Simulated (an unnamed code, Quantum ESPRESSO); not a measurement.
# Tellurium (P3_121): zone-centre phonons, part 2 of 3

Wanted: the vibrations of Tellurium (P3_121) at Γ, by two programs.

Quantum ESPRESSO 7.5; DFT LDA, scalar-relativistic, plane waves, GBRV ultrasoft pseudopotentials.

So far. Step 2 (A first look): A gap of 0.13 eV on this mesh is too small to trust, so smearing is kept; the start stands at -1.9 GPa. Step 4 (Ground state): The cell stands at -0.0047 GPa, close enough for phonons. The relaxed cell has a = 4.263, c = 5.917 Å (conventional setting).

The database entry behind the starting cell differs from later determinations by our own check (inner coordinate of an old entry), so it need not match the best structure at ambient conditions.

## Step 5: Zone-centre response

At q = 0 one unit cell holds all displacements; symmetry groups them into irreducible representations that are solved one by one. With smeared occupations no response to a homogeneous field can be asked.

Input file ph.in:

```
phonons
 &inputph
    prefix='x',
    outdir='./tmp',
    fildyn='g.dyn',
    tr2_ph=1.0d-18,
    alpha_mix(1)=0.4,
    nmix_ph=8,
 /
0.000000000000 0.000000000000 0.000000000000
```

The run is started by

```
> OMP_NUM_THREADS=1 mpirun -n 8 ph.x -nk 8 -in ph.in > ph.out
```

The log of the run:

```text
[banners, grids, parts of the stress and lines that vanish by symmetry left out]
[banner, memory and clock lines left out]
Program PHONON v.7.5

     ./tmp/x.save/

     IMPORTANT: XC functional enforced from input :
     Exchange-correlation= PZ
                           (   1   1   0   0   0   0   0)
     Any further DFT definition will be discarded
     Please, verify this is what you really want

     G-vector sticks info

     Reading collected, re-writing distributed wavefunctions in ./tmp/

     Number and degeneracy of irreps per q-point
       N         xq(1)         xq(2)         xq(3)   N irreps
       1   0.000000000   0.000000000   0.000000000       6
        1   1   1   2   2   2

     Calculation of q =    0.0000000   0.0000000   0.0000000

     phonons

     bravais-lattice index     =            4
     lattice parameter (alat)  =       8.0560  a.u.
     unit-cell volume          =     628.5024 (a.u.)^3
     number of atoms/cell      =            3
     number of atomic types    =            1
     kinetic-energy cut-off    =      40.0000  Ry
     charge density cut-off    =     240.0000  Ry
     convergence threshold     =      1.0E-18
     beta                      =       0.4000
     number of iterations used =            8
     Exchange-correlation= PZ
                           (   1   1   0   0   0   0   0)

     celldm(1)=    8.05603  celldm(2)=    0.00000  celldm(3)=    1.38808
     celldm(4)=    0.00000  celldm(5)=    0.00000  celldm(6)=    0.00000

     crystal axes: (cart. coord. in units of alat)
               a(1) = (  1.0000  0.0000  0.0000 )
               a(2) = ( -0.5000  0.8660  0.0000 )
               a(3) = (  0.0000  0.0000  1.3881 )

     reciprocal axes: (cart. coord. in units 2 pi/alat)
               b(1) = (  1.0000  0.5774 -0.0000 )
               b(2) = (  0.0000  1.1547  0.0000 )
               b(3) = (  0.0000 -0.0000  0.7204 )

     Atoms inside the unit cell:

     Cartesian axes

     site n.  atom      mass           positions (alat units)
        1  Te    127.6000   tau(    1) = (    0.29234    0.00000    0.46269  )
        2  Te    127.6000   tau(    2) = (   -0.14617    0.25317    0.92538  )
        3  Te    127.6000   tau(    3) = (    0.35383    0.61285    0.00000  )

     Computing dynamical matrix for
                    q = (   0.0000000   0.0000000   0.0000000 )

      7 Sym.Ops. (with q -> -q+G )

     G cutoff =  394.5423  (  39451 G-vectors)     FFT grid: ( 40, 40, 60)
     G cutoff =  263.0282  (  21489 G-vectors)  smooth grid: ( 36, 36, 45)

     number of k points=    72  Gaussian smearing, width (Ry)=  0.0020
                       cart. coord. in units 2pi/alat
        k(    1) = (   0.0000000   0.0000000   0.0000000), wk =   0.0033333
        k(    2) = (   0.0000000   0.0000000   0.1200703), wk =   0.0066667
        k(    3) = (   0.0000000   0.0000000   0.2401406), wk =   0.0066667
        [... further k-points left out ...]

     PseudoPot. # 1 for Te read from file:
     ./pseudo/Te.upf
     Pseudo is Ultrasoft + core correction, Zval =  6.0
     Using radial grid of  891 points,  5 beta functions with:
                l(1) =   0
                l(2) =   0
                l(3) =   1
                l(4) =   1
                l(5) =   2
     Q(r) pseudized with  6 coefficients,  rinner =    1.800   1.800   1.800
                                                       1.800   1.800

     Mode symmetry, D_3 (32)    point group:

     Atomic displacements:
     There are    6 irreducible representations

     Representation     1      1 modes -  To be done

     Representation     2      1 modes -  To be done

     Representation     3      1 modes -  To be done

     Representation     4      2 modes -  To be done

     Representation     5      2 modes -  To be done

     Representation     6      2 modes -  To be done

     Alpha used in Ewald sum =   2.4000

     Representation #   1 mode #   1

     Self-consistent Calculation

     Pert. #  1: Fermi energy shift (Ry) =     7.8734E+01     5.5511E-17

      iter #   1   av.it.:   5.5
      thresh= 1.000E-02 alpha_mix =  0.400 |ddv_scf|^2 =  1.835E-07

     Pert. #  1: Fermi energy shift (Ry) =    -4.2751E-01     1.7347E-18

      iter #   2   av.it.:  10.3
      thresh= 4.284E-05 alpha_mix =  0.400 |ddv_scf|^2 =  2.282E-08

     Pert. #  1: Fermi energy shift (Ry) =     4.7473E-02    -1.7347E-18

      iter #   3   av.it.:  11.0
      thresh= 1.511E-05 alpha_mix =  0.400 |ddv_scf|^2 =  2.169E-09

     Pert. #  1: Fermi energy shift (Ry) =     3.1743E-03    -1.0842E-19

      iter #   4   av.it.:  11.7
      thresh= 4.657E-06 alpha_mix =  0.400 |ddv_scf|^2 =  6.962E-12

     Pert. #  1: Fermi energy shift (Ry) =    -2.2101E-02     6.7763E-21

      iter #   5   av.it.:  11.5
      thresh= 2.639E-07 alpha_mix =  0.400 |ddv_scf|^2 =  4.426E-13

     Pert. #  1: Fermi energy shift (Ry) =    -2.1775E-02    -6.7763E-21

      iter #   6   av.it.:  11.0
      thresh= 6.653E-08 alpha_mix =  0.400 |ddv_scf|^2 =  2.583E-14

     Pert. #  1: Fermi energy shift (Ry) =    -2.1940E-02     3.3881E-21

      iter #   7   av.it.:  11.3
      thresh= 1.607E-08 alpha_mix =  0.400 |ddv_scf|^2 =  3.421E-16

     Pert. #  1: Fermi energy shift (Ry) =    -2.1798E-02     3.3881E-21

      iter #   8   av.it.:  11.2
      thresh= 1.850E-09 alpha_mix =  0.400 |ddv_scf|^2 =  1.894E-17

     Pert. #  1: Fermi energy shift (Ry) =    -2.1811E-02     3.3881E-21

      iter #   9   av.it.:  11.3
      thresh= 4.352E-10 alpha_mix =  0.400 |ddv_scf|^2 =  1.112E-18

     Pert. #  1: Fermi energy shift (Ry) =    -2.1812E-02     3.3881E-21

      iter #  10   av.it.:  11.2
      thresh= 1.054E-10 alpha_mix =  0.400 |ddv_scf|^2 =  1.915E-20

     End of self-consistent calculation

     Convergence has been achieved

     Representation #   2 mode #   2

     Self-consistent Calculation
      iter #   1   av.it.:   5.4
      thresh= 1.000E-02 alpha_mix =  0.400 |ddv_scf|^2 =  9.325E-08
      iter #   2   av.it.:  10.3
      thresh= 3.054E-05 alpha_mix =  0.400 |ddv_scf|^2 =  1.880E-08
      iter #   3   av.it.:  11.2
      thresh= 1.371E-05 alpha_mix =  0.400 |ddv_scf|^2 =  1.056E-09
      iter #   4   av.it.:  11.6
      thresh= 3.249E-06 alpha_mix =  0.400 |ddv_scf|^2 =  6.340E-12
[...]
End of self-consistent calculation

     Convergence has been achieved

     Representation #   3 mode #   3

     Self-consistent Calculation
[...]
End of self-consistent calculation

     Convergence has been achieved

     Representation #   4 modes #   4   5

     Self-consistent Calculation
[...]
End of self-consistent calculation

     Convergence has been achieved

     Representation #   5 modes #   6   7

     Self-consistent Calculation
[...]
End of self-consistent calculation

     Convergence has been achieved

     Representation #   6 modes #   8   9

     Self-consistent Calculation
[...]
iter #   4   av.it.:  11.9
      thresh= 3.184E-06 alpha_mix =  0.400 |ddv_scf|^2 =  1.526E-10
      iter #   5   av.it.:  12.6
      thresh= 1.235E-06 alpha_mix =  0.400 |ddv_scf|^2 =  1.014E-12
      iter #   6   av.it.:  12.5
      thresh= 1.007E-07 alpha_mix =  0.400 |ddv_scf|^2 =  1.001E-13
      iter #   7   av.it.:  12.4
      thresh= 3.163E-08 alpha_mix =  0.400 |ddv_scf|^2 =  1.154E-14
      iter #   8   av.it.:  11.8
      thresh= 1.074E-08 alpha_mix =  0.400 |ddv_scf|^2 =  5.470E-16
      iter #   9   av.it.:  12.1
      thresh= 2.339E-09 alpha_mix =  0.400 |ddv_scf|^2 =  8.827E-18
      iter #  10   av.it.:  12.2
      thresh= 2.971E-10 alpha_mix =  0.400 |ddv_scf|^2 =  3.586E-19

     End of self-consistent calculation

     Convergence has been achieved

     Number of q in the star =    1
     List of q in the star:
          1   0.000000000   0.000000000   0.000000000

     Diagonalizing the dynamical matrix

     q = (    0.000000000   0.000000000   0.000000000 )

 **************************************************************************
     freq (    1) =      -0.181843 [THz] =      -6.065621 [cm-1]
     freq (    2) =      -0.171048 [THz] =      -5.705554 [cm-1]
     freq (    3) =      -0.171048 [THz] =      -5.705554 [cm-1]
     freq (    4) =       2.367254 [THz] =      78.963094 [cm-1]
     freq (    5) =       2.367254 [THz] =      78.963094 [cm-1]
     freq (    6) =       2.683975 [THz] =      89.527754 [cm-1]
     freq (    7) =       2.816727 [THz] =      93.955885 [cm-1]
     freq (    8) =       3.751512 [THz] =     125.136959 [cm-1]
     freq (    9) =       3.751512 [THz] =     125.136959 [cm-1]
 **************************************************************************

     Mode symmetry, D_3 (32)    point group:

     freq (   1-   1) =         -6.1  [cm-1]   --> A_2             I
     freq (   2-   3) =         -5.7  [cm-1]   --> E               I+R
     freq (   4-   5) =         79.0  [cm-1]   --> E               I+R
     freq (   6-   6) =         89.5  [cm-1]   --> A_2             I
     freq (   7-   7) =         94.0  [cm-1]   --> A_1             R
     freq (   8-   9) =        125.1  [cm-1]   --> E               I+R
```

Read from the output:

```yaml
largest_acoustic_frequency_at_the_zone_centre_before_the_sum_rule: -6.07 cm⁻¹
highest_optical_zone_centre_mode_no_lo_to_term: 125.1 cm⁻¹
lowest_optical_zone_centre_mode: 78.96 cm⁻¹
```

The acoustic modes at Γ come out as far as 6.1 cm⁻¹ from zero, where they should vanish, a small numerical error.

## Step 6: Zone-centre analysis

A rigid shift of the crystal must cost nothing, but grids and finite bases break this; the acoustic sum rule is imposed before the matrix is diagonalised again.

Input file dynmat.in:

```
 &input
    fildyn='g.dyn',
    asr='crystal',
    fileig='dynmat.eig',
 /
```

The run is started by

```
> dynmat.x -in dynmat.in > dynmat.out
```

The log of the run:

```text
[banner, memory and clock lines left out]
Program DYNMAT v.7.5

     Reading Dynamical Matrix from file g.dyn
     ...Force constants read
     ...epsilon and Z* not read (not found on file)
     Acoustic Sum Rule: || Z*(ASR) - Z*(orig)|| =    0.000000E+00
     Acoustic Sum Rule: ||dyn(ASR) - dyn(orig)||=    5.728251E-04
     A direction for q was not specified:TO-LO splitting will be absent

     Polarizability (A^3 units)
     multiply by 1.000000 for Clausius-Mossotti correction
         0.000000    0.000000    0.000000
         0.000000    0.000000    0.000000
         0.000000    0.000000    0.000000

     IR activities are in (D/A)^2/amu units

# mode   [cm-1]    [THz]      IR
    1     -0.00   -0.0000    0.0000
    2     -0.00   -0.0000    0.0000
    3      0.00    0.0000    0.0000
    4     78.96    2.3673    0.0000
    5     78.96    2.3673    0.0000
    6     89.53    2.6840    0.0000
    7     93.96    2.8167    0.0000
    8    125.14    3.7515    0.0000
    9    125.14    3.7515    0.0000

[end of the log left out, with the tail of the file of modes that dynmat.x writes under the same name]
```

Unit eigenvectors of the mass-weighted matrix after the sum rule; no LO-TO term. Modes at Γ:

```
mode  frequency (cm⁻¹)  symmetry
   1               0.0  acoustic
   2               0.0  acoustic
   3               0.0  acoustic
   4              79.0         E
   5              79.0         E
   6              89.5        A2
   7              94.0        A1
   8             125.1         E
   9             125.1         E
```

Displacements in mode 5 (79.0 cm⁻¹), the largest set to 1:
```
Te1  1.00  0.00  0.00
Te2 -0.50 -0.87 -0.21
Te3 -0.50  0.87  0.21
```

Displacements in mode 7 (94.0 cm⁻¹), the largest set to 1:
```
Te1  1.00  0.00  0.00
Te2 -0.50  0.87  0.00
Te3 -0.50 -0.87  0.00
```

The rule moves no optical mode by more than 0.1 cm⁻¹.

## Step 7: Sum rules set otherwise: a sum rule for molecules or wires on a crystal

This rule also removes rotations, which suits molecules and not a crystal; it is tried to see the harm.

Input file dynmat.in:

```
 &input
    fildyn='g.dyn',
    asr='zero-dim',
    fileig='dynmat.eig',
 /
```

The run is started by

```
> dynmat.x -in dynmat.in > dynmat.out
```

The log of the run:

```text
[banner, memory and clock lines left out]
Program DYNMAT v.7.5

     Reading Dynamical Matrix from file g.dyn
     ...Force constants read
     ...epsilon and Z* not read (not found on file)
     Acoustic Sum Rule: || Z*(ASR) - Z*(orig)|| =    0.000000E+00
     Acoustic Sum Rule: ||dyn(ASR) - dyn(orig)||=    1.713526E-01
     A direction for q was not specified:TO-LO splitting will be absent

     Polarizability (A^3 units)
     multiply by 1.000000 for Clausius-Mossotti correction
         0.000000    0.000000    0.000000
         0.000000    0.000000    0.000000
         0.000000    0.000000    0.000000

     IR activities are in (D/A)^2/amu units

# mode   [cm-1]    [THz]      IR
    1     -0.00   -0.0000    0.0000
    2     -0.00   -0.0000    0.0000
    3      0.00    0.0000    0.0000
    4      0.00    0.0000    0.0000
    5      0.00    0.0000    0.0000
    6      0.00    0.0000    0.0000
    7     84.66    2.5380    0.0000
    8    111.26    3.3356    0.0000
    9    117.55    3.5241    0.0000

[end of the log left out, with the tail of the file of modes that dynmat.x writes under the same name]
```

The run ended normally, but on settings that are not sound.

The fault: a sum rule for molecules or wires on a crystal; 3 optical modes are projected out to zero frequency, as if they were rotations.

For a crystal the rule has to be 'simple' or 'crystal'.

Zone-centre frequencies as printed; negative means imaginary. Modes:

```
mode  frequency (cm⁻¹)
   1                 0
   2                 0
   3                 0
   4                 0
   5                 0
   6                 0
   7             84.66
   8             111.3
   9             117.5
```

## Step 8: The same in the unnamed code

The same cell goes through another code, with its own cutoff. The potentials differ. Its k mesh is centred on Γ.

This step: DFT LDA, scalar-relativistic, plane waves, PseudoDojo norm-conserving pseudopotentials (unnamed code).

Input file input.yaml:

```yaml
crystal:
  lattice:
    - [4.2630672776, 0.0, 0.0]
    - [-2.1315336377, 3.6919245611, 0.0]
    - [0.0, 0.0, 5.9174602988]
  atoms:
    - { symbol: Te, position: [0.292336488, 0.0, 0.3333333333] }
    - { symbol: Te, position: [0.0, 0.292336488, 0.6666666667] }
    - { symbol: Te, position: [0.707663512, 0.707663512, 0.0] }
kpoints:
  mp_grid: { grid: [10, 10, 6] }
hamiltonian:
  xc: lda
  pseudopotentials: { kind: nc, accuracy: standard }
scf:
  occupations: { method: gaussian, width: 0.02721 }
output:
  eigenvalues: true
phonons:
  method: dfpt
```

The run is started by

```
> dft run input.yaml --threads 8 --pin off --max-ram 16384MiB --backend cpu --events-out ev --progress --plain --runs-dir out
```

The log of the run:

```text
zone centre: on kpoints.mp_grid the ground state, and the responses unless they are solved on pairs of k-points, stand on 172 of the mesh's 600 k-points, reduced under 2 symmetry operations, with k and −k counted as one. Each operation leaves every solved displacement unchanged or reverses it
Engine: dft, x86_64-unknown-linux-gnu
Pseudopotentials: kind: nc
Pseudopotential: Te, nc, valence charge 16, recommended cutoff 1120 eV (normal), Te.nc.paw (PseudoDojo's, or run here from an input of PseudoDojo's; its table is named by hamiltonian.pseudopotentials.accuracy)
Functional definition: SPW92
  exchange = slater_x
  correlation = pw_c
Crystal: 3 atoms, lattice volume = 93.134 Å³
Basis set: ecut = 1120 eV, 7935 PW (Γ), exchange–correlation on 96×96×144 points (8 copies of the dense FFT grid, shifted against one another)
Bands: 29, of which v1, the nominal top of the filled ones, is band 24 counted from 1 (23 counted from 0)
Symmetry: 6 space group operations
k-points: 172 of 600 (irreducible under 2 space group operations, time reversal used)
Non-local potential: Te, projectors of the file, l = 0: 3, l = 1: 2, l = 2: 2, l = 3: 2
Initial density: superposition of atomic densities (chi_scale 0.1, normalization cell)
Initial wavefunctions: pseudopotential atomic-orbital guess
Functional: x = slater, c = lda
SCF iter   1: F=—  HF=-8535.699740 eV  |F-HF|=—  |Δ(HF+E_count)|=         —  Δρ=1.38e-2  dr2=1.30e-1  ethr=3.10e-3  ⟨swp⟩=7.7  Hψ=22759  notcnv=0
preconditioner: auto → Resta (q_TF=auto, 2.443 Å⁻¹)  ε∞=4.4  [insulator: Δε(μ)=0.224 eV  Ē_g=8.792 eV  σ=0.027 eV  W_gap=1.00  n_scr=22 (ndim 8)  ℏωp=16.3 eV  f_vac=0.001  D(μ)=0.00/eV (n_scr^D=0)  ε∞_Penn≈4.4]
SCF iter   2: F=—  HF=-8535.682129 eV  |F-HF|=—  |Δ(HF+E_count)|=   1.76e-2  Δρ=7.82e-3  dr2=4.03e-2  ethr=2.71e-4  ⟨swp⟩=1.9  Hψ=6713  notcnv=0  defer=52
SCF iter   3: F=—  HF=-8535.675645 eV  |F-HF|=—  |Δ(HF+E_count)|=   6.48e-3  Δρ=1.15e-3  dr2=7.99e-4  ethr=8.40e-5  ⟨swp⟩=3.2  Hψ=7726  notcnv=0  defer=171
SCF iter   4: F=—  HF=-8535.675586 eV  |F-HF|=—  |Δ(HF+E_count)|=   5.89e-5  Δρ=3.02e-4  dr2=8.75e-5  ethr=1.67e-6  ⟨swp⟩=2.0  Hψ=7378  notcnv=0  defer=171
SCF iter   5: F=—  HF=-8535.675588 eV  |F-HF|=—  |Δ(HF+E_count)|=   1.56e-6  Δρ=7.21e-5  dr2=4.40e-6  ethr=1.82e-7  ⟨swp⟩=3.0  Hψ=9161  notcnv=0  defer=171
SCF iter   6: F=—  HF=-8535.675853 eV  |F-HF|=—  |Δ(HF+E_count)|=   2.65e-4  Δρ=2.33e-5  dr2=3.03e-7  ethr=9.17e-9  ⟨swp⟩=2.0  Hψ=7466  notcnv=0  defer=171
SCF iter   7: F=—  HF=-8535.675852 eV  |F-HF|=—  |Δ(HF+E_count)|=   3.43e-8  Δρ=3.86e-6  dr2=8.42e-9  ethr=6.31e-10  ⟨swp⟩=2.1  Hψ=8659  notcnv=0  defer=171
SCF iter   8: F=—  HF=-8535.675852 eV  |F-HF|=—  |Δ(HF+E_count)|=  2.04e-10  Δρ=3.75e-7  dr2=1.09e-10  ethr=1.75e-11  ⟨swp⟩=2.0  Hψ=8894  notcnv=0  defer=171
SCF iter   9: F=-8535.675852 eV  HF=-8535.675852 eV  |F-HF|=5.46e-12  |Δ(HF+E_count)|=  5.28e-11  Δρ=9.70e-8  dr2=5.45e-12  ethr=1.00e-12  ⟨swp⟩=12.2  Hψ=27622  notcnv=0
SCF 1 converged in 9 iterations: F = -8535.675852 eV  dr2 = 5.45e-12
DFPT response loops at Γ: preconditioner auto → Resta (q_TF=auto, 2.443 Å⁻¹)  ε∞=17.7 (no band partly filled); β = 1.00, the filter's whole step (`scf.mixing.beta` (0.50) is not read by the response loops at its default; to damp them type it under 1.00, their step now; it binds the ground state too); Broyden in place of MSR1
SCF converged after 9 iterations
Free energy (F): -8535.675852 eV
Harris-Foulkes:  -8535.675852 eV  (|F-HF|=5.46e-12)
Internal energy: -8535.675852 eV  (E = F + TS)
E sigma→0 (E₀):  -8535.675852 eV
Fermi energy:    10.210749 eV
--- Per-component energies (eV) ---
  E_band       = -736.038234
  E_kinetic    = 4636.456286
  E_local      = -5928.047816  (includes V_loc(G=0)·N_el)
  E_nonlocal   = -2358.828646
  E_hartree    = 2070.678009
  E_xc         = -1975.231889
  E_vxc        = -1226.974187  (∫ρ·V_xc dr)
  E_ewald      = -4980.701796
  E_smearing   = -0.000000  (= −TS)
  E_closure    = 0.000000  (closes the sum)
  Σ components = -8535.675852   (vs F -8535.675852, Δ=0.00e0)
--- Band table (eV; the first three rows and the last of 172) ---
  k-point 0: bands = [... 20 lower, 7.6354, 8.3227, 8.3227, 8.8646, 11.2129, 11.2129, 11.8793, 15.0536, ... 1 higher]
  k-point 1: bands = [... 20 lower, 7.7007, 8.4611, 8.6805, 8.9385, 10.9543, 10.9968, 11.5793, 14.3944, ... 1 higher]
  k-point 2: bands = [... 20 lower, 7.5946, 8.7788, 9.1516, 9.1905, 10.4807, 10.5529, 10.9461, 13.9566, ... 1 higher]
  k-point 171: bands = [... 20 lower, 6.2675, 6.6546, 7.5695, 9.1004, 11.3661, 12.6018, 13.5588, 14.1661, ... 1 higher]
--- Phonons (Γ-DFPT): 3 representative perturbations + reference, on 172 of 600 k-points (Σ response iterations 12) ---
  k mesh reduced under 2 symmetry operations, with k and −k counted as one. Each operation leaves every solved displacement unchanged or reverses it
  ASR residual: 1.846e-4 → 0.000e0 eV/Å²; symmetrization residual: 7.442e-5 eV/Å²
  ASR residual per site (eV/Å²): 1.85e-4 1.63e-4 1.63e-4
  Γ frequencies (cm⁻¹): 0.00 0.00 0.00 75.91 75.91 86.99 88.47 121.70 121.70
  non-analytic LO–TO correction: not included (Born effective charges unavailable; polar crystals: no LO–TO splitting at Γ)
```

The job ended after 81 s (8 threads; peak memory 5.6 GiB; 10 min of CPU time).

Numbers from this step:

- gap on the k-mesh: 0.1911 eV
- sum-rule residual before enforcement: 1.85e-4 eV/Å²
- highest optical zone-centre mode (no LO-TO term): 121.7 cm⁻¹
- lowest optical zone-centre mode: 75.91 cm⁻¹

## Step 9: The two compared: QE GBRV and the unnamed code, PseudoDojo

Numbers from this step:

```
root-mean-square difference : 3.63 cm⁻¹
largest difference          : 5.49 cm⁻¹
```

(Part 2 of 3 ends here.)

[Host names and launcher messages were left out of these logs when they were recorded.]

[Logs are printed without paths, hosts, clocks, repeated set-up lines and the standing remarks that a program may print on its own settings, such as how far it seeks lower states.]

[Hosts, paths, dates, database ids (printed as entryN), source tags and the programs' standing remarks are cut or masked in the printed files.]
